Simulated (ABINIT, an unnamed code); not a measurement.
# AgBr (Fm-3m): third-order response, part 2 of 2

Which lines does AgBr (Fm-3m) show in Raman and infrared spectra?

ABINIT 10.8.3; DFT LDA, scalar-relativistic, plane waves, PseudoDojo norm-conserving pseudopotentials.

So far. Step 3 (Ground state): The cell stands at -0.27 GPa: the relaxation ran with a smoothed and higher cutoff and on another k mesh. Step 5 (Zone-centre response): The acoustic modes at Γ come out as far as 1.9 cm⁻¹ from zero, where they should vanish, a small numerical error; the Born charges miss their sum rule by 4.3e-4 e, which is good. The relaxed cell has a = 5.583 Å (conventional setting).

The database entry behind the starting cell differs from later determinations by our own check (about 0.6 % short of the room-temperature cell), so it need not match the best structure at ambient conditions.

## (6) Modes with the sum rule

anaddb reads the merged derivatives, imposes the acoustic sum rule and charge neutrality, and adds the LO-TO term along chosen directions.

The input, anaddb.abi:

```
ddb_filepath "gamma_DDB"
output_file "anaddb.abo"
outdata_prefix "anaddb"
asr 1
chneut 1
enunit 2
eivec 1
nph1l 1
qph1l 0.0 0.0 0.0 1.0
dieflag 1
nph2l 3
qph2l 
    1.0 0.0 0.0 0.0
    0.0 0.0 1.0 0.0
    1.0 1.0 1.0 0.0
nlflag 1
ramansr 1
alphon 1
prtmbm 1
```

The input, mrgddb.in:

```
gamma_DDB
merged
3
dfpt_gammao_DS2_DDB
dfpt_gammao_DS3_DDB
gso_DDB
```

Launch:

```sh
$ mrgddb < mrgddb.in > mrgddb.log
$ OMP_NUM_THREADS=1 anaddb anaddb.abi > anaddb.log
```

anaddb.abo, the main output file:

```text
[banners, grids, parts of the stress and lines that vanish by symmetry left out]
-outvars_anaddb: echo values of input variables ----------------------

 Flags :
[...]
Dielectric Tensor and Effective Charges
[...]
Effective charge tensors after
[...]
1          1       -0.000000000       -0.000000000       -0.000000000
[...]
1          2       -0.000000000       -0.000000000       -0.000000000
[...]
1          3       -0.000000000       -0.000000000       -0.000000000
[...]
2          1       -0.000000000       -0.000000000       -0.000000000
[...]
2          2       -0.000000000       -0.000000000       -0.000000000
[...]
2          3       -0.000000000       -0.000000000       -0.000000000
[...]
Phonon wavevector (reduced coordinates) :  0.00000  0.00000  0.00000
 Phonon energies in Hartree :
[...]
Phonon energies in meV     :
-  0.000000E+00  0.000000E+00  0.000000E+00  1.201455E+01  1.201455E+01
-  1.201455E+01
 Phonon frequencies in cm-1    :
-  0.000000E+00  0.000000E+00  0.000000E+00  9.690390E+01  9.690390E+01
-  9.690390E+01
 Phonon frequencies in Thz     :
-  0.000000E+00  0.000000E+00  0.000000E+00  2.905106E+00  2.905106E+00
-  2.905106E+00
 Phonon energies in Kelvin  :
-  0.000000E+00  0.000000E+00  0.000000E+00  1.394231E+02  1.394231E+02
-  1.394231E+02
[...]
-  1  0.00000000E+00  0.00000000E+00  1.70924444E-03
-     0.00000000E+00  0.00000000E+00  0.00000000E+00
-  2  0.00000000E+00  0.00000000E+00  1.70924561E-03
-     0.00000000E+00  0.00000000E+00  0.00000000E+00
[...]
-  1  0.00000000E+00  1.70924444E-03  0.00000000E+00
-     0.00000000E+00  0.00000000E+00  0.00000000E+00
-  2  0.00000000E+00  1.70924561E-03  0.00000000E+00
-     0.00000000E+00  0.00000000E+00  0.00000000E+00
[...]
-  1  1.70924444E-03  0.00000000E+00  0.00000000E+00
-     0.00000000E+00  0.00000000E+00  0.00000000E+00
-  2  1.70924561E-03  0.00000000E+00  0.00000000E+00
-     0.00000000E+00  0.00000000E+00  0.00000000E+00
[...]
-  1  0.00000000E+00  0.00000000E+00  1.47109940E-03
-     0.00000000E+00  0.00000000E+00  0.00000000E+00
-  2  0.00000000E+00  0.00000000E+00 -1.98594232E-03
-     0.00000000E+00  0.00000000E+00  0.00000000E+00
[...]
-  1  0.00000000E+00  1.47109939E-03  0.00000000E+00
-     0.00000000E+00  0.00000000E+00  0.00000000E+00
-  2  0.00000000E+00 -1.98594232E-03  0.00000000E+00
-     0.00000000E+00  0.00000000E+00  0.00000000E+00
[...]
-  1  1.47109939E-03  0.00000000E+00  0.00000000E+00
-     0.00000000E+00  0.00000000E+00  0.00000000E+00
-  2 -1.98594232E-03  0.00000000E+00  0.00000000E+00
-     0.00000000E+00  0.00000000E+00  0.00000000E+00
[...]
-     1          0.000000    -0.000000    -0.000001     0.000001
-     2          0.000000    -0.000001    -0.000000     0.000001
-     3         -0.000001     0.000000     0.000000     0.000001
-     4          0.000000    -0.000000     2.111172     2.111172
-     5          0.000000     2.111172     0.000000     2.111172
-     6          2.111172     0.000000    -0.000000     2.111172
[...]
-   1     Real    0.0000E+00  0.0000E+00  0.0000E+00  0.0000E+00  0.0000E+00  0.0000E+00  0.0000E+00
[...]
-   2     Real    0.0000E+00  0.0000E+00  0.0000E+00  0.0000E+00  0.0000E+00  0.0000E+00  0.0000E+00
[...]
-   3     Real    0.0000E+00  0.0000E+00  0.0000E+00  0.0000E+00  0.0000E+00  0.0000E+00  0.0000E+00
[...]
-   4     Real    0.0000E+00  0.0000E+00  2.7224E-05  0.0000E+00  0.0000E+00  0.0000E+00  2.7224E-05
[...]
-   5     Real    0.0000E+00  2.7224E-05  0.0000E+00  0.0000E+00  0.0000E+00  0.0000E+00  2.7224E-05
[...]
-   6     Real    2.7224E-05  0.0000E+00  0.0000E+00  0.0000E+00  0.0000E+00  0.0000E+00  2.7224E-05
[...]
-         0.000000000       0.000000000       0.000000000
-         0.000000000       0.000000000       0.000000000
[...]
Phonon at Gamma, with non-analyticity in the
[...]
Phonon energies in Hartree :
[...]
Phonon energies in meV     :
-  0.000000E+00  0.000000E+00  0.000000E+00  1.201455E+01  1.201455E+01
-  1.639998E+01
 Phonon frequencies in cm-1    :
-  0.000000E+00  0.000000E+00  0.000000E+00  9.690390E+01  9.690390E+01
-  1.322748E+02
 Phonon frequencies in Thz     :
-  0.000000E+00  0.000000E+00  0.000000E+00  2.905106E+00  2.905106E+00
-  3.965499E+00
 Phonon energies in Kelvin  :
-  0.000000E+00  0.000000E+00  0.000000E+00  1.394231E+02  1.394231E+02
-  1.903139E+02
[...]
-  1  0.00000000E+00  0.00000000E+00  1.70924444E-03
[...]
-  2  0.00000000E+00  0.00000000E+00  1.70924561E-03
[...]
Phonon at Gamma, with non-analyticity in the
[...]
Phonon energies in Hartree :
[...]
Phonon energies in meV     :
-  0.000000E+00  0.000000E+00  0.000000E+00  1.201455E+01  1.201455E+01
-  1.639998E+01
 Phonon frequencies in cm-1    :
-  0.000000E+00  0.000000E+00  0.000000E+00  9.690390E+01  9.690390E+01
-  1.322748E+02
 Phonon frequencies in Thz     :
-  0.000000E+00  0.000000E+00  0.000000E+00  2.905106E+00  2.905106E+00
-  3.965499E+00
 Phonon energies in Kelvin  :
-  0.000000E+00  0.000000E+00  0.000000E+00  1.394231E+02  1.394231E+02
-  1.903139E+02
[...]
Phonon at Gamma, with non-analyticity in the
[...]
Phonon energies in Hartree :
[...]
Phonon energies in meV     :
-  0.000000E+00  0.000000E+00  0.000000E+00  1.201455E+01  1.201455E+01
-  1.639998E+01
 Phonon frequencies in cm-1    :
-  0.000000E+00  0.000000E+00  0.000000E+00  9.690390E+01  9.690390E+01
-  1.322748E+02
 Phonon frequencies in Thz     :
-  0.000000E+00  0.000000E+00  0.000000E+00  2.905106E+00  2.905106E+00
-  3.965499E+00
 Phonon energies in Kelvin  :
-  0.000000E+00  0.000000E+00  0.000000E+00  1.394231E+02  1.394231E+02
-  1.903139E+02
[...]
-  1  1.07783055E-06 -1.70924113E-03 -3.22537741E-06
[...]
-  2  1.07801209E-06 -1.70924212E-03 -3.22519881E-06
[...]
-  1  1.70924399E-03  1.07646720E-06  8.05075888E-07
[...]
-  2  1.70924497E-03  1.07628716E-06  8.04895659E-07
[...]
-  1  1.55558722E-04  9.53684564E-04 -1.10924329E-03
[...]
-  2 -2.09999848E-04 -1.28744702E-03  1.49744687E-03
[...]
-  1  1.19103195E-03 -7.30233780E-04 -4.60798170E-04
[...]
-  2 -1.60785924E-03  9.85794822E-04  6.22064416E-04
[...]
-         0.000000000       0.000000000       0.000000000
-         0.000000000       0.000000000       0.000000000
[...]
-         0.000000000       0.000000000       0.000000000
-         0.000000000       0.000000000       0.000000000
-         0.000000000       0.000000000       0.000000000
[...]
-         0.000000000       0.000000000       0.000000000
-         0.000000000       0.000000000       0.000000000
-         0.000000000       0.000000000       0.000000000
[...]
Direction                     Dielectric constant
[...]
0.00000   0.00000   1.00000     12.89846811
   1.00000   1.00000   1.00000     12.89846811
-
```

Numbers from this step:

| Item | Value |
| --- | --- |
| highest optical zone-centre mode (no LO-TO term) | 96.9 cm⁻¹ |
| lowest optical zone-centre mode | 96.9 cm⁻¹ |
| mean static dielectric constant | 12.90 |
| highest mode moved by the LO-TO term | 132.3 cm⁻¹ |

No LO-TO term; unit eigenvectors of the mass-weighted matrix, from anaddb's displacements. Modes at Γ, with each element's share of the kinetic energy:

```csv
mode,frequency (cm⁻¹),symmetry,Ag %,Br %
1,0.0,acoustic,57,43
2,0.0,acoustic,57,43
3,0.0,acoustic,57,43
4,96.9,T1u,43,57
5,96.9,T1u,43,57
6,96.9,T1u,43,57
```

Displacements in mode 4 (96.9 cm⁻¹), the largest set to 1:
```
Ag1  0.00  0.00  0.74
Br2  0.00  0.00 -1.00
```

Trace of the oscillator strength, degenerate modes summed. Lines of the infrared spectrum (strongest = 100):

```csv
position (cm⁻¹),lines merged,"IR intensity, relative"
97,3,100
```

Static dielectric tensor (ions relaxed, fixed cell):

```
12.90  0.00  0.00
 0.00 12.90  0.00
 0.00  0.00 12.90
```

The rule moves no optical mode by more than 0.1 cm⁻¹.

## (7) A second program

The same cell, potentials and cutoff go through another code, on another k mesh. Its k mesh is centred on Γ.

This step: DFT LDA, scalar-relativistic, plane waves, PseudoDojo norm-conserving pseudopotentials (unnamed code).

The input, input.yaml:

```yaml
crystal:
  lattice:
    - [0.0, 2.7917264771, 2.7917264771]
    - [2.7917264771, 0.0, 2.7917264771]
    - [2.7917264771, 2.7917264771, 0.0]
  atoms:
    - { symbol: Ag, position: [0.0, 0.0, 0.0] }
    - { symbol: Br, position: [0.5, 0.5, 0.5] }
kpoints:
  mp_grid: { grid: [12, 12, 12] }
hamiltonian:
  xc: lda
  pseudopotentials: { kind: nc, accuracy: standard }
scf:
  occupations: { method: fixed }
output:
  eigenvalues: true
basis:
  ecutwfc: 1061.244
phonons:
  method: dfpt
  dielectric: true
  rigid_motions: translations
  raman: true
```

Launch:

```sh
$ dft run input.yaml --threads 8 --pin off --max-ram 16384MiB --backend cpu --events-out ev --progress --plain --runs-dir out
```

The program printed:

```text
Warning: basis.ecutwfc = 1061.244 eV is below the records' recommended 1170.089609 eV, and the density's cutoff is lower with it unless basis.ecutrho_ratio is high enough to keep the records' density cutoff: compare with a run at a higher cutoff
Engine: dft, x86_64-unknown-linux-gnu
Pseudopotentials: kind: nc
Pseudopotential: Ag, nc, valence charge 19, recommended cutoff 1170.089609 eV (normal), Ag.nc.paw (PseudoDojo's, or run here from an input of PseudoDojo's; its table is named by hamiltonian.pseudopotentials.accuracy)
Pseudopotential: Br, nc, valence charge 7, recommended cutoff 598.650497 eV (normal), Br.nc.paw (PseudoDojo's, or run here from an input of PseudoDojo's; its table is named by hamiltonian.pseudopotentials.accuracy)
Functional definition: SPW92
  exchange = slater_x
  correlation = pw_c
Crystal: 2 atoms, lattice volume = 43.516 Å³
Basis set: ecut = 1061.244 eV, 3479 PW (Γ), exchange–correlation on 90×90×90 points (8 copies of the dense FFT grid, shifted against one another)
Bands: 17, of which v1, the nominal top of the filled ones, is band 13 counted from 1 (12 counted from 0)
Symmetry: 48 space group operations
k-points: 163 of 1728 (irreducible under 8 space group operations, time reversal used)
Non-local potential: Ag, projectors of the file, l = 0: 2, l = 1: 2, l = 2: 2
Non-local potential: Br, projectors of the file, l = 0: 2, l = 1: 2, l = 2: 2
Initial density: superposition of atomic densities (chi_scale 0.1, normalization cell, long waves kept (reshape's long-wave potential 0.00 eV rms))
Initial wavefunctions: pseudopotential atomic-orbital guess
Functional: x = slater, c = lda
SCF iter   1: F=—  HF=-4647.726091 eV  |F-HF|=—  |Δ(HF+E_count)|=         —  Δρ=4.80e-2  dr2=1.17e0  ethr=3.10e-3  ⟨swp⟩=4.9  Hψ=11813  notcnv=0  defer=313
preconditioner: auto → none  [insulator: Δε(μ)=0.503 eV  Ē_g=11.336 eV  n_scr=14 (ndim 8)  ℏωp=23.9 eV  f_vac=0.001  ε∞_Penn≈5.4]
SCF iter   2: F=—  HF=-4647.426941 eV  |F-HF|=—  |Δ(HF+E_count)|=   2.99e-1  Δρ=2.66e-2  dr2=2.74e-1  ethr=3.10e-3  ⟨swp⟩=3.8  Hψ=7088  notcnv=0  defer=314
SCF iter   3: F=—  HF=-4647.345652 eV  |F-HF|=—  |Δ(HF+E_count)|=   8.13e-2  Δρ=3.57e-3  dr2=2.59e-3  ethr=1.06e-3  ⟨swp⟩=2.9  Hψ=5459  notcnv=0  defer=317
SCF iter   4: F=—  HF=-4647.345244 eV  |F-HF|=—  |Δ(HF+E_count)|=   4.09e-4  Δρ=1.25e-3  dr2=2.46e-4  ethr=9.97e-6  ⟨swp⟩=2.1  Hψ=5001  notcnv=0  defer=322
SCF iter   5: F=—  HF=-4647.345206 eV  |F-HF|=—  |Δ(HF+E_count)|=   3.74e-5  Δρ=1.27e-4  dr2=4.86e-6  ethr=9.46e-7  ⟨swp⟩=1.3  Hψ=2975  notcnv=0  defer=316
SCF iter   6: F=—  HF=-4647.345222 eV  |F-HF|=—  |Δ(HF+E_count)|=   1.56e-5  Δρ=2.75e-5  dr2=9.28e-8  ethr=1.87e-8  ⟨swp⟩=2.4  Hψ=4767  notcnv=0  defer=118
SCF iter   7: F=—  HF=-4647.345331 eV  |F-HF|=—  |Δ(HF+E_count)|=   1.09e-4  Δρ=7.15e-6  dr2=8.44e-9  ethr=3.57e-10  ⟨swp⟩=2.2  Hψ=4788  notcnv=0  defer=10
SCF iter   8: F=—  HF=-4647.345331 eV  |F-HF|=—  |Δ(HF+E_count)|=   2.37e-9  Δρ=6.65e-7  dr2=1.06e-10  ethr=3.25e-11  ⟨swp⟩=2.5  Hψ=4562  notcnv=0  defer=10
SCF iter   9: F=-4647.345331 eV  HF=-4647.345331 eV  |F-HF|=1.82e-12  |Δ(HF+E_count)|=  4.00e-11  Δρ=1.08e-7  dr2=2.67e-12  ethr=1.00e-12  ⟨swp⟩=9.1  Hψ=18004  notcnv=0
SCF 1 converged in 9 iterations: F = -4647.345331 eV  dr2 = 2.67e-12
NSCF: frozen V_eff on 163 k-points
NSCF: frozen V_eff on 59 k-points
DFPT response loops at Γ: preconditioner auto → none (the input reference at scf.mixing.eps_inf says where Resta's filter doesn't serve); β = 0.50; Broyden in place of MSR1
── the response to a field inside a basis, on 12×12×12 k-points: an SCF that follows is theirs, and a resumed run solves both again ──
Bands: 14, of which v1, the nominal top of the filled ones, is band 13 counted from 1 (12 counted from 0)
k-points: 182
Initial density: handed on by an earlier stage of this run
Initial wavefunctions: pseudopotential atomic-orbital guess (no wavefunctions were taken with the density)
Eigensolver: Dense (182 Hₖ)
SCF iter   1: F=—  HF=-4647.342984 eV  |F-HF|=—  |Δ(HF+E_count)|=         —  Δρ=2.75e-4  dr2=2.62e-6  ethr=1.00e-1
preconditioner: auto → none  [insulator: Δε(μ)=0.494 eV  Ē_g=7.856 eV  n_scr=14 (ndim 8)  ℏωp=23.9 eV  f_vac=0.009  ε∞_Penn≈10.2]
SCF iter   2: F=—  HF=-4647.342984 eV  |F-HF|=—  |Δ(HF+E_count)|=   4.79e-7  Δρ=1.33e-4  dr2=5.77e-7  ethr=1.01e-8
SCF iter   3: F=—  HF=-4647.342985 eV  |F-HF|=—  |Δ(HF+E_count)|=   2.44e-7  Δρ=5.10e-5  dr2=1.78e-7  ethr=2.22e-9
SCF iter   4: F=—  HF=-4647.342985 eV  |F-HF|=—  |Δ(HF+E_count)|=   7.74e-9  Δρ=6.72e-6  dr2=2.93e-9  ethr=6.85e-10
SCF iter   5: F=—  HF=-4647.342985 eV  |F-HF|=—  |Δ(HF+E_count)|=  2.82e-10  Δρ=1.56e-6  dr2=1.29e-10  ethr=1.13e-11
SCF iter   6: F=-4647.342985 eV  HF=-4647.342985 eV  |F-HF|=9.09e-13  |Δ(HF+E_count)|=  1.91e-11  Δρ=8.74e-8  dr2=5.91e-13  ethr=1.00e-12
SCF 1 converged in 6 iterations: F = -4647.342985 eV  dr2 = 5.91e-13
DFPT response loops at Γ: mixed as the last ones told, above
DFPT response loops at Γ: mixed as the last ones told, above
SCF converged after 9 iterations
Free energy (F): -4647.345331 eV
Harris-Foulkes:  -4647.345331 eV  (|F-HF|=1.82e-12)
Internal energy: -4647.345331 eV  (E = F + TS)
E sigma→0 (E₀):  -4647.345331 eV
Fermi energy:    9.390263 eV
--- Per-component energies (eV) ---
  E_band       = -340.898619
  E_kinetic    = 1567.095710
  E_local      = -4014.173410  (includes V_loc(G=0)·N_el)
  E_nonlocal   = -2.671941
  E_hartree    = 1368.446745
  E_xc         = -768.278257
  E_vxc        = -628.042556  (∫ρ·V_xc dr)
  E_ewald      = -2797.764179
  E_smearing   = -0.000000  (= −TS)
  E_closure    = 0.000000  (closes the sum)
  Σ components = -4647.345331   (vs F -4647.345331, Δ=0.00e0)
--- Band table (eV; the first three rows and the last of 163) ---
  k-point 0: bands = [... 9 lower, 6.1429, 7.1477, 7.1477, 7.1477, 9.7707, 19.2348, 19.2348, 19.2348]
  k-point 1: bands = [... 9 lower, 6.1650, 6.8800, 7.4286, 7.4286, 10.2597, 18.3398, 19.1132, 19.1132]
  k-point 2: bands = [... 9 lower, 6.2330, 6.6886, 7.9476, 7.9476, 11.2236, 17.2177, 18.4199, 18.4199]
  k-point 162: bands = [... 9 lower, 6.6973, 6.7498, 6.7498, 7.5275, 13.1210, 16.3334, 16.9211, 16.9211]
--- Phonons (Γ-DFPT): 2 representative perturbations + reference, on 163 of 1728 k-points (Σ response iterations 6) ---
  k mesh reduced under 8 symmetry operations, with k and −k counted as one. Each operation leaves every solved perturbation unchanged. A smaller set is not considered because the run solves the response to a homogeneous field
  ASR residual: 1.314e-4 → 0.000e0 eV/Å²; symmetrization residual: 4.471e-7 eV/Å²
  ASR residual per site (eV/Å²): 1.31e-4 9.03e-5
  Γ frequencies (cm⁻¹): 0.00 0.00 0.00 96.90 96.90 96.90
  ε∞ (high-frequency dielectric tensor):
        6.923176    -0.000000     0.000000
       -0.000000     6.923176    -0.000000
        0.000000    -0.000000     6.923176
  ε⁰ (static dielectric tensor: ions relaxed, cell fixed):
       12.896579    -0.000000    -0.000000
       -0.000000    12.896579     0.000000
       -0.000000     0.000000    12.896579
  ε⁰ − ε∞ (ionic part):
        5.973403    -0.000000    -0.000000
       -0.000000     5.973403     0.000000
       -0.000000     0.000000     5.973403
  softest optical mode at Γ: 96.90 cm⁻¹; the repairs (sum rule, projections) moved no ω² at Γ by more than (0.58 cm⁻¹)²
  Born effective charges Z* (e; rows j = field, columns β = displacement):
    site 0:
         1.50897   -0.00000    0.00000
         0.00000    1.50897    0.00000
        -0.00000    0.00000    1.50897
    site 1:
        -1.50897    0.00000   -0.00000
        -0.00000   -1.50897   -0.00000
         0.00000   -0.00000   -1.50897
  Z* charge neutrality: 5.792e-4 e pre-enforcement
  solved inside a basis spanned on kpoints, on 12×12×12 k-points transformed towards the longest dipole: ε∞ is read to err by 1.9e-2, Z* by 2.0e-2 e (field_mesh: kpoints solves on kpoints); Z* is corrected for what the basis lacks
  Raman tensors (in the event stream and the table raman_tensors.tsv): an entry may err by 3.3e-3 Å², one of the second-order susceptibility by 9.0e-20 pm/V (basis, points and sum rule); their sum over the sites missed zero by 1.129e-20 Å² ahead of its enforcement
  optical modes at Γ without the LO–TO term, one row a degenerate level:
      ω (cm⁻¹)  modes    IR ((D/Å)²/amu)  static Raman (Å⁴/amu)  depolarisation
         96.90      3             3.4333                 0.0000               —
  optical modes at Γ + LO–TO along q̂ = [1.0000, 0.0000, 0.0000]:
      ω (cm⁻¹)  modes    IR ((D/Å)²/amu)  static Raman (Å⁴/amu)  depolarisation
         96.90      2             2.2889                 0.0000               —
        132.26      1             1.1444                 0.0000               —
  optical modes at Γ + LO–TO along q̂ = [0.0000, 1.0000, 0.0000]:
      ω (cm⁻¹)  modes    IR ((D/Å)²/amu)  static Raman (Å⁴/amu)  depolarisation
         96.90      2             2.2889                 0.0000               —
        132.26      1             1.1444                 0.0000               —
  optical modes at Γ + LO–TO along q̂ = [0.0000, 0.0000, 1.0000]:
      ω (cm⁻¹)  modes    IR ((D/Å)²/amu)  static Raman (Å⁴/amu)  depolarisation
         96.90      2             2.2889                 0.0000               —
        132.26      1             1.1444                 0.0000               —
```

Wall time 76 s (8 threads); peak memory 2.3 GiB.

Read from the output:

| Property | Result |
| --- | --- |
| sum-rule residual before enforcement | 1.31e-4 eV/Å² |
| miss of the charge sum rule | 5.79e-4 e |
| estimated error of the dielectric tensor | 0.01888 |
| estimated error of the Born charges | 0.02033 e |
| largest Born charge in size (third of the trace) | 1.509 e |

Transverse modes. Infrared lines, with heights relative to the strongest:

```
position (cm⁻¹)  label  IR intensity ((D/Å)²/amu), degenerate modes summed, relative
             97    T1u                                                           100
```

## (8) The two compared: ABINIT PseudoDojo and the unnamed code, PseudoDojo

Worked out from the results:

* root-mean-square difference: 0 cm⁻¹
* largest difference: 0 cm⁻¹

Frequencies side by side, by row:

```
q (reciprocal lattice)  mode  ABINIT PseudoDojo (cm⁻¹)  unnamed, PseudoDojo (cm⁻¹)
                 0 0 0     1                         0                          0
                 0 0 0     2                         0                          0
                 0 0 0     3                         0                          0
                 0 0 0     4                      96.9                       96.9
                 0 0 0     5                      96.9                       96.9
                 0 0 0     6                      96.9                       96.9
```

The two runs side by side. Further quantities:

```csv
quantity,ABINIT PseudoDojo,"unnamed code, PseudoDojo"
mean ε∞,6.923,6.923
"largest Born charge in size (e; the first before, the second after the charge sum rule)",1.51,1.509
summed IR intensity ((D/Å)²/amu),3.435,3.433
summed Raman activity (Å⁴/amu),0,0
```

At the zone centre the largest difference (acoustic modes at Γ apart) is 0.01 % of the highest mode.

## (9) What came out

- space group after relaxation: Fm-3m
- volume per atom: 21.8 Å³
- highest optical zone-centre mode (no LO-TO term): 96.9 cm⁻¹
- highest mode moved by the LO-TO term: 132.3 cm⁻¹
- mean high-frequency dielectric constant: 6.92
- largest Born charge in size (third of the trace): 1.51 e
- mean static dielectric constant: 12.9
- imaginary optical modes at the zone centre (no q mesh in this session): none
- largest difference from the unnamed code, PseudoDojo: 0 cm⁻¹

In words: No mode is Raman active in this structure; the strongest infrared line lies at 97 cm⁻¹. At the LDA level the optical modes of AgBr (Fm-3m) at the zone centre (no LO-TO term) lie at 97 cm⁻¹. Along the directions run, the highest mode that the macroscopic field moves lies at 132 cm⁻¹. Lattice motion raises the mean dielectric constant from 6.923 to 12.90. The Born charge of Ag is 1.510 e against a formal charge of +1: displacements drive charge along the bonds, a mark of mixed ionic and covalent bonding and of large LO-TO splittings. The Lyddane-Sachs-Teller relation holds: (ωLO/ωTO)² is 1.86 and ε₀/ε∞ is 1.86. ABINIT PseudoDojo and the unnamed code, PseudoDojo agree to 0.01 cm⁻¹ (0.01 % of the highest mode compared) on all solved modes but the acoustic ones at Γ, without the LO-TO term. These are harmonic frequencies at zero temperature: anharmonic shifts and linewidths and thermal expansion are left out. The unnamed code warns that the cutoff lies 9 % under the one recommended for these files; agreement at one cutoff is not convergence.

[Host names and launcher messages were left out of these logs when they were recorded.]

[Logs are printed without paths, hosts, clocks, repeated set-up lines and the standing remarks that a program may print on its own settings, such as how far it seeks lower states.]

[Hosts, paths, dates, database ids (printed as entryN), source tags and the programs' standing remarks are cut or masked in the printed files.]
